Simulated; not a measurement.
# Band gap of Cu2O (Cuprite) from density functionals to GW, part 2 of 2

What gap does each level of theory give for Cu2O (Cuprite), and in what time?

Density functionals, hybrids and G0W0, plane waves, PAW. Known limits of the many-body steps: finite bands, screening cutoff and k mesh; no spin-orbit coupling in G0W0; d shells not analysed.

So far. Step 5 (PBE0 on the 4×4×4 mesh): Over mesh and listed points the gap is 2.757 eV, direct, at k = Γ. PBE0 against HSE06: 2.757 − 2.005 = +0.752 eV, with the same mesh, files and cutoff, and both edges at the same k points. Step 6 (G0W0@LDA, 4×4×4 mesh, 612 empty bands, screening to 230 …): Over 8 of 10 irreducible mesh points the G0W0 gap is 1.383 eV, direct, at k = Γ. The LDA gap of this run on the mesh is 0.538 eV.

The database entry behind the starting cell differs from later determinations by our own check (0.1 to 0.3 % short, probably kX units), so it need not match the best structure at ambient conditions.

In doubt: masses and optical values from hybrid runs of this build are listed as unsure (step 7), which bears on the screening that GW takes from such a start; one-shot GW on d or f shells is unsure (steps 6, 7, 8), so the values of those runs are not to be relied on.

### 7. G0W0@HSE06, 4×4×4 mesh, 612 empty bands, screening to 230 eV

This step: G0W0 on HSE06, plane waves, PAW.

Contents of input.yaml:

```yaml
crystal:
  lattice:
    - [4.26, 0.0, 0.0]
    - [0.0, 4.26, 0.0]
    - [0.0, 0.0, 4.26]
  atoms:
    - { symbol: Cu, position: [0.25, 0.25, 0.25] }
    - { symbol: Cu, position: [0.25, 0.75, 0.75] }
    - { symbol: Cu, position: [0.75, 0.75, 0.25] }
    - { symbol: Cu, position: [0.75, 0.25, 0.75] }
    - { symbol: O, position: [0.0, 0.0, 0.0] }
    - { symbol: O, position: [0.5, 0.5, 0.5] }
kpoints:
  mp_grid: { grid: [4, 4, 4] }
hamiltonian:
  xc: hse06
scf:
  occupations: { method: fixed }
gw:
  n_empty_bands: 612
  ecut_chi: 230.0
  qp_bands: [v2, c2]
  qp_kpoints: band_edges
  screening: { model: contour_deformation }
```

On the command line:

```bash
$ dft run input.yaml --threads 3 --pin off --max-ram 92160MiB --backend cuda --events-out ev --progress --plain --runs-dir out --devices 1 --max-vram 13GiB  # rebuilt from the run's record
```

Numbers of over 12 decimals in the logs are rounded to 6 here.

Output:

```text
GPUs: using 1 of 1 available (devices: 1).
[...]
GPU FFT provider: cuFFT
GPU libraries: cuBLAS 13.8.2, cuFFT 12.4.0, cuSOLVER 12.3.4
Crystal: 6 atoms, lattice volume = 77.309 Å³
Basis set: ecut = 420 eV, 1503 PW (Γ)
Bands: 53, of which v1, the nominal top of the filled ones, is band 44 counted from 1 (43 counted from 0)
Symmetry: 48 space group operations
[...]
k-points: 10 of 64
[...]
1    45     12.5290   -25.8344    -2.4568   -28.9887  0.7442    13.2331    13.2265  root
     1    46     13.3638    -8.2548    -3.4526   -11.7338  0.8063    13.3903    13.3903  root
[...]
9    43      9.1820   -40.1528     5.9943   -34.6945  0.7083     9.7122     9.7181  root
     9    44      9.1820   -40.1528     5.9943   -34.6945  0.7083     9.7122     9.7181  root
     9    45     13.7757    -8.5329    -3.7356   -12.3367  0.7955    13.8439    13.8438  root
     9    46     13.7757    -8.5329    -3.7356   -12.3367  0.7955    13.8439    13.8438  root
[key lines of the parts left out:]
Free energy (F): -27629.011459 eV
Fermi energy:    9.952715 eV
```

Run time: 62 s. Hardware: 1 × NVIDIA H100 80GB HBM3 (shared by 6 runs) with 3 threads of AMD EPYC 7R13 (Zen 3), shared host; peak memory 2.1 GiB; 72 s of CPU time.

This step gave:

* bands summed: 656
* RPA ε∞ on this mesh (eigenvalues): 5.725, 5.725, 5.725
* plane waves in the screening matrix: 619
* G0W0 gap over the corrected points: 1.913 eV
* k of the valence top: 0, 0, 0
* k of the conduction bottom: 0, 0, 0
* starting gap on the mesh: 2.005 eV
* Z at the valence top: 0.7168
* Z at the conduction bottom: 0.8150
* least direct G0W0 gap over the corrected points: 1.913 eV

Over 8 of 10 irreducible mesh points the G0W0 gap is 1.913 eV, direct, at k = Γ. The HSE06 gap of this run on the mesh is 2.005 eV. Other states bound it: the two that bound the G0W0 gap lie 2.491 eV apart in HSE06, so state for state the correction is 1.913 − 2.491 = −0.578 eV, while gap against gap it is 1.913 − 2.005 = −0.092 eV. G0W0@HSE06 against G0W0@LDA with 656 bands: 1.913 − 1.383 = +0.530 eV, with the same mesh, files and cutoffs, and both edges at the same k points.

### 8. G0W0@r2SCAN, 4×4×4 mesh, 612 empty bands, screening to 230 eV

This step: G0W0 on r2SCAN, plane waves, PAW.

Edit input.yaml of step 7 so:

```diff
@@ -15,3 +15,3 @@
 hamiltonian:
-  xc: hse06
+  xc: r2scan
 scf:
```

Output:

```text
GPUs: using 1 of 1 available (devices: 1).
[...]
GPU FFT provider: cuFFT
GPU libraries: cuBLAS 13.8.2, cuFFT 12.4.0, cuSOLVER 12.3.4
Crystal: 6 atoms, lattice volume = 77.309 Å³
Basis set: ecut = 500 eV, 1935 PW (Γ), exchange–correlation on 128×128×128 points (64 copies of the dense FFT grid, shifted against one another)
Bands: 53, of which v1, the nominal top of the filled ones, is band 44 counted from 1 (43 counted from 0)
[...]
1    46     13.1981    -9.5033    -3.3070   -12.8057  0.7680    13.1935    13.1935  root
[...]
9    43     10.2101   -41.5499     6.9360   -34.5622  0.6541    10.1583    10.1584  root
     9    44     10.2101   -41.5499     6.9360   -34.5622  0.6541    10.1583    10.1584  root
     9    45     13.5186    -8.9073    -3.8092   -12.8142  0.7595    13.6165    13.6163  root
     9    46     13.5186    -8.9073    -3.8092   -12.8142  0.7595    13.6165    13.6163  root
[key lines of the parts left out:]
SCF converged after 8 iterations
Free energy (F): -27659.828234 eV
Fermi energy:    10.807853 eV
```

Elapsed: 34 s, on 1 × NVIDIA H100 80GB HBM3 (shared by 6 runs) with 3 threads; peak memory 2.2 GiB.

Numbers from this step:

```
bands summed                                    : 656
RPA ε∞ on this mesh (eigenvalues)               : 9.030, 9.030, 9.030
plane waves in the screening matrix             : 619
G0W0 gap over the corrected points              : 1.375 eV
k of the valence top                            : 0, 0, 0
k of the conduction bottom                      : 0, 0, 0
starting gap on the mesh                        : 0.7712 eV
Z at the valence top                            : 0.6658
Z at the conduction bottom                      : 0.7811
least direct G0W0 gap over the corrected points : 1.375 eV
```

Over 8 of 10 irreducible mesh points the G0W0 gap is 1.375 eV, direct, at k = Γ. The r2SCAN gap of this run on the mesh is 0.771 eV. Other states bound it: the two that bound the G0W0 gap lie 1.478 eV apart in r2SCAN, so state for state the correction is 1.375 − 1.478 = −0.103 eV, while gap against gap it is 1.375 − 0.771 = +0.604 eV. G0W0@r2SCAN against G0W0@HSE06 with 656 bands: 1.375 − 1.913 = −0.538 eV. The runs also differ in plane-wave cutoff (420 eV and 500 eV), so how much of this comes from the start alone is not known.

### 9. Gap and time by level

Each gap is the least one over the points named; times are wall times on shared hosts, not benchmarks. A G0W0 time includes the run's own self-consistent start. Runs with listed points see these and the mesh alone, so an edge that moves elsewhere is missed. Rows marked * are further runs, not shown as steps, whose inputs differ from the G0W0 step on the same start in the columns given; solver thresholds can differ too.

| level | mesh | files, cutoff | bands summed, screening | points | gap (eV) | valence top | conduction bottom | least direct gap (eV) | time |
| --- | --- | --- | --- | --- | --- | --- | --- | --- | --- |
| LDA | 6×6×6 | soft_2 PAW, 420 eV | - | mesh and path | 0.538 | Γ | Γ | 0.538 | 4.5 s |
| r2SCAN | 6×6×6 | soft_2 PAW, 500 eV | - | mesh and listed points | 0.771 | Γ | Γ | 0.771 | 5.7 s |
| HSE06 | 4×4×4 | soft_2 PAW, 420 eV | - | mesh and listed points | 2.005 | Γ | Γ | 2.005 | 17 s |
| PBE0 | 4×4×4 | soft_2 PAW, 420 eV | - | mesh and listed points | 2.757 | Γ | Γ | 2.757 | 18 s |
| G0W0@LDA* | 4×4×4 | soft_2 PAW, 420 eV | 144, 69 eV | 8 of 10 irreducible mesh points | 1.425 | Γ | Γ | 1.425 | 15 s |
| G0W0@LDA* | 4×4×4 | soft_2 PAW, 420 eV | 328, 138 eV | 8 of 10 irreducible mesh points | 1.380 | Γ | Γ | 1.380 | 19 s |
| G0W0@LDA | 4×4×4 | soft_2 PAW, 420 eV | 656, 230 eV | 8 of 10 irreducible mesh points | 1.383 | Γ | Γ | 1.383 | 40 s |
| G0W0@HSE06 | 4×4×4 | soft_2 PAW, 420 eV | 656, 230 eV | 8 of 10 irreducible mesh points | 1.913 | Γ | Γ | 1.913 | 62 s |
| G0W0@r2SCAN | 4×4×4 | soft_2 PAW, 500 eV | 656, 230 eV | 8 of 10 irreducible mesh points | 1.375 | Γ | Γ | 1.375 | 34 s |

### 10. Results

```
LDA, over mesh and path                                           : 0.538 eV
r2SCAN, over mesh and listed points                               : 0.771 eV
HSE06, over mesh and listed points                                : 2.005 eV
PBE0, over mesh and listed points                                 : 2.757 eV
G0W0@LDA (656 bands, 4×4×4), over 8 of 10 irreducible mesh points : 1.383 eV
G0W0@HSE06, over 8 of 10 irreducible mesh points                  : 1.913 eV
G0W0@r2SCAN, over 8 of 10 irreducible mesh points                 : 1.375 eV
known limits                                                      : finite bands, screening cutoff and k mesh; no spin-orbit coupling in G0W0; d shells not analysed
```

In words: The rows run from 0.538 eV (LDA) to 2.757 eV (PBE0). They differ in mesh, plane-wave cutoff, bands and screening cutoff of G0W0 and the points over which the gap was sought as well as in level, so only pairs that share these are like for like. PBE0 against HSE06: 2.757 − 2.005 = +0.752 eV, with the same mesh, files and cutoff, and both edges at the same k points. G0W0@HSE06 against G0W0@LDA with 656 bands: 1.913 − 1.383 = +0.530 eV, with the same mesh, files and cutoffs, and both edges at the same k points. G0W0@LDA (656 bands, 4×4×4) moves the gap of its own start on the mesh by 1.383 − 0.538 = +0.845 eV, between the same two levels. Both edges that LDA shows over mesh and path lie at k points where levels were corrected. Levels at other points were not corrected, so a lower G0W0 gap elsewhere in the zone is not ruled out. G0W0@HSE06 moves the gap of its own start on the mesh by 1.913 − 2.005 = −0.092 eV, with other states at the edges (they lie 2.491 eV apart at the start). Both edges that HSE06 shows over mesh and listed points lie at k points where levels were corrected. Levels at other points were not corrected, so a lower G0W0 gap elsewhere in the zone is not ruled out. G0W0@r2SCAN moves the gap of its own start on the mesh by 1.375 − 0.771 = +0.604 eV, with other states at the edges (they lie 1.478 eV apart at the start). Both edges that r2SCAN shows over mesh and listed points lie at k points where levels were corrected. Levels at other points were not corrected, so a lower G0W0 gap elsewhere in the zone is not ruled out. For G0W0@LDA: from 144 bands and 69 eV to 656 bands and 230 eV the gap moves by 1.383 − 1.425 = −0.042 eV (rung by rung 1.425, 1.380, 1.383 eV); bands and screening cutoff rise together, so their parts are not told apart. The gap turns back along the series (1.425, 1.380, 1.383 eV), so no line is drawn and the limit is not known. The other G0W0 rows are shown at one basis each (656 bands), so their distance from the limit is not known here. The G0W0 runs are scalar-relativistic. One-shot GW is known to converge slowly in bands for compounds with shallow d shells. The cell holds Cu; the filling of the d shell and its place against the gap were not analysed here. No pair of G0W0 runs that differ in the mesh alone is shown (4×4×4 is a supercell whose nearest images lie 17 Å apart), so the error from the mesh is not known here. G0W0@LDA runs of this series with other atomic data on the same mesh, not shown as steps, give 1.402 eV (hard PAW, 930 eV, 951 bands, screening to 299 eV); where bands and cutoffs differ too, the part of the files is not isolated.

[Paths, hosts, dates, memory and timing lines, banners, echoed tables and standing remarks are left out of the program output.]

[Logs are printed without paths, hosts, clocks, repeated set-up lines and the standing remarks that a program may print on its own settings, such as how far it seeks lower states.]

[Runs of the session that timed out or met a known fault of the program may be left out.]

[Cells called generated may have been cut or substituted from an entry of the Crystallography Open Database or the Materials Project.]

[Hosts, paths, dates, database ids (printed as entryN), source tags and the programs' standing remarks are cut or masked in the printed files.]

[Where an RPA ε∞ is given, it is that of the G0W0 mesh and is not shown converged in it. Names of k-points follow the symmetry that the program found, which can be lower than the space group named. Band edges on a path are those of the sampled points; other points can move an edge, and change direct to indirect where valleys lie close.]

[Hybrid gaps are those of their k-mesh and are not shown converged in it.]
